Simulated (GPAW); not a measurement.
# A GW chain in GPAW: MgF2 (Sellaite), part 2 of 2

Aim: the G0W0 gap of MgF2 (Sellaite) on LDA, step by step.

GPAW 26.7.0; LDA and many-body steps on it, plane waves. Known limits of the many-body steps: not at the basis limit.

So far. Step 3 (Bands along the symmetry lines): The gap is 6.767 eV, as in the run before at this level. Step 4 (Empty states on the mesh, 4×4×6 mesh, 158 bands): On this mesh the gap is 6.767 eV.

## 5. Screening and self-energy, 4×4×6 mesh, 148 bands, screening to 100 eV

Now the one-shot GW correction: screening in the RPA, then the self-energy of the levels asked for.

This step: G0W0 on LDA, plane waves, PAW.

run.py reads:

```python
import json
import numpy as np
from gpaw.mpi import world
from gpaw.response.g0w0 import G0W0

gw = G0W0('full.gpw',
    filename='gw',
    kpts=[0],
    bands=(22, 26),
    ecut=100,
    nbands=148,
    integrate_gamma='WS',
    ppa=True)
gw.calculate()
res = {mode: {k: v for k, v in r.items() if k != 'sigma_eskwn'}
       for mode, r in gw.all_results.items()}

if world.rank == 0:
    with open('result.json', 'w') as f:
        json.dump(res, f, default=lambda x: x.tolist())
```

Command:

```bash
$ mpirun -n 8 gpaw python run.py
```

Numbers of over 12 decimals in the logs are rounded to 6 here.

Log:

```text
Using integrator: PointIntegrator
FrequencyGridDescriptor(from 0.000+0.000j to 0.000+27.211j eV, 2 points)
Nonperiodic BCs:  [False False False]
Using integrator: PointIntegrator
FrequencyGridDescriptor(from 0.000+0.000j to 0.000+27.211j eV, 2 points)
Nonperiodic BCs:  [False False False]
  ___  _ _ _
 |   || | | |
 | | || | | |
 |__ ||_____|
 |___|

BZ k-points: Symmetries present (total): 8

  [... matrices ...]
96 k-points: 4 x 4 x 6 Monkhorst-Pack grid + [1/8,1/8,1/12]
28 k-points in the irreducible part of the Brillouin zone
       k-points in crystal coordinates                weights
   0:     0.00000000    0.00000000    0.00000000          1/96
   1:     0.00000000    0.00000000    0.16666667          2/96
   2:     0.00000000    0.00000000    0.33333333          2/96
   3:     0.00000000    0.00000000    0.50000000          1/96
   4:     0.25000000   -0.25000000    0.00000000          2/96
   5:     0.25000000   -0.25000000    0.16666667          4/96
   6:     0.25000000   -0.25000000    0.33333333          4/96
   7:     0.25000000   -0.25000000    0.50000000          2/96
   8:     0.25000000    0.00000000    0.00000000          4/96
   9:     0.25000000    0.00000000    0.16666667          8/96
          ...
  27:     0.50000000    0.50000000    0.50000000          1/96

Distributing spins, k-points and bands (1 x 1 x 4) over 8 processes
Number of blocks: 1

Quasi particle states:
k-points (IBZ indices): [0]
Band range: (22, 26)
  [... matrices ...]
Computational parameters:
Plane wave cut-off: 100 eV
Number of bands: 148
Coulomb cutoff: None
Broadening: 0.1 eV

fxc modes: GW
Kernel: RPA
Using Godby-Needs plasmon-pole approximation:
  Fitting energy: i*E0, E0 = 1.000 Hartree
Summing all q:

Calculating screened Coulomb potential
No Coulomb truncation
FrequencyGridDescriptor(from 0.000+0.000j to 0.000+27.211j eV, 2 points)
Removing empty qpoint cache files...

Calculating chi0 body with:
    Ground state adapter containing:
    Number of spins: 1
    Number of kpoints: 96
    Number of irreducible kpoints: 28
    Number of completely occupied states: 24
    Number of partially occupied states: 24
    Occupied states memory: 4.805419921875 M / cpu

    Linear response parametrization:
    q_c: [0.0, 0.0, 1.3877787807814457e-17]
    Number of frequency points: 2
    Planewave cutoff: 100.0
    Number of bands: 148
    Number of planewaves: 161
    Broadening (eta): 1e-06
    comm.size: 8
    kncomm.size: 8
    blockcomm.size: 1

    Memory estimate of potentially large arrays:
        chi0_wGG: 0.791046 M / cpu
Integrating chi0 body.

Symmetries of q_c:
    Direct symmetries (Uq -> q): 8
    Indirect symmetries (TUq -> q): 0
In total 8 allowed symmetries.

  [... matrices ...]
28 groups of equivalent kpoints. 70.833333% reduction.

Integral kind: response function
Integrating chi0 head and wings.

Symmetries of q_c:
    Direct symmetries (Uq -> q): 8
    Indirect symmetries (TUq -> q): 0
In total 8 allowed symmetries.

  [... matrices ...]
28 groups of equivalent kpoints. 70.833333% reduction.

Integral kind: response function wings

Calculating chi0 body with:
    Ground state adapter containing:
    Number of spins: 1
    Number of kpoints: 96
    Number of irreducible kpoints: 28
    Number of completely occupied states: 24
    Number of partially occupied states: 24
[... the further q-points ...]

Results:
f:      Occupation numbers
eps:     KS-eigenvalues [eV]
vxc:     KS vxc [eV]
exx:     Exact exchange [eV]
sigma:   Self-energies [eV]
dsigma:  Self-energy derivatives
Z:       Renormalization factors
qp:      QP-energies [eV]

k-point 0 (0): (0.000, 0.000, 0.000)                GW
band       f     eps     vxc     exx   sigma  dsigma       Z      qp
                                                                   GW
  22   1.000  -0.618 -24.461 -32.025   4.831  -0.211   0.826  -2.875
  23   1.000  -0.292 -24.506 -32.234   4.945  -0.213   0.824  -2.586
  24   0.000   6.475 -12.797  -7.596  -2.916  -0.117   0.895   8.521
  25   0.000  11.556 -11.691  -5.796  -3.236  -0.127   0.887  13.917
```

Wall time 3.2 min (8 MPI ranks of AMD EPYC 7R43, shared host); peak memory 2.7 GiB.

Numbers from this step:

```
G0W0 gap on the points computed              : 11.11 eV
least direct G0W0 gap on the computed points : 11.11 eV
Z at the valence top                         : 0.8243
Z at the conduction bottom                   : 0.8952
starting gap on the mesh                     : 6.767 eV
k of the valence top                         : 0, 0, 0
k of the conduction bottom                   : 0, 0, 0
```

The gap on the mesh goes from 6.77 eV to 11.11 eV, a correction of +4.34 eV.

Limits: finite bands, cutoff and mesh. v1 is the top filled band, c1 the lowest empty one. Levels before and after the correction, in eV, zero at the valence-band top of each column:

|  | conduction bottom | valence top |
| --- | --- | --- |
| Kohn-Sham | 6.77 | 0.00 |
| G0W0 | 11.11 | 0.00 |

```
           level  energy (eV)
Kohn-Sham   Γ v2       -0.326
Kohn-Sham   Γ v1        0.000
Kohn-Sham   Γ c1        6.767
Kohn-Sham   Γ c2       11.849
     G0W0   Γ v2       -0.290
     G0W0   Γ v1        0.000
     G0W0   Γ c1       11.107
     G0W0   Γ c2       16.503
```

## 6. Where the time went

Times are wall times on 8 MPI ranks of AMD EPYC 7R43, shared host, good to a factor of about two.

```
                          step     time  share  memory (GiB)
                  ground state     21 s    7 %           1.5
bands along the symmetry lines     23 s    8 %           1.6
      empty states on the mesh     48 s   17 %           4.5
     screening and self-energy  3.2 min   68 %           2.7
```

## 7. Outcome

| Property | Result |
| --- | --- |
| LDA gap | 6.77 eV, direct |
| G0W0 gap on the mesh | 11.11 eV |
| GW settings | 4×4×6 mesh, 148 bands, screening to 100 eV, Godby-Needs plasmon pole |
| known limits | not at the basis limit |

In words: G0W0 moves the gap on the mesh from 6.77 eV to 11.11 eV (+4.34 eV), with Z of 0.82 and 0.90 at the edges. Only 1 of the mesh's irreducible points was corrected, so a valley elsewhere could overtake. The dearest step here is «screening and self-energy». Bands and cutoff are finite, so the gap is not at the basis limit. The miss can reach some tenths of an eV and take either sign; the mesh is an error of its own. These stock PAW sets were not made for GW. In the G0W0 run levels were corrected at 1 k point alone, so a gap called «on the mesh» is the least over those, and an edge elsewhere would be missed.

[Paths, hosts, dates, memory and timing lines, banners, echoed tables and standing remarks are left out of the program output.]

[Logs are printed without paths, hosts, clocks, repeated set-up lines and the standing remarks that a program may print on its own settings, such as how far it seeks lower states.]

[Runs of the session that timed out or met a known fault of the program may be left out.]

[Hosts, paths, dates, database ids (printed as entryN), source tags and the programs' standing remarks are cut or masked in the printed files.]
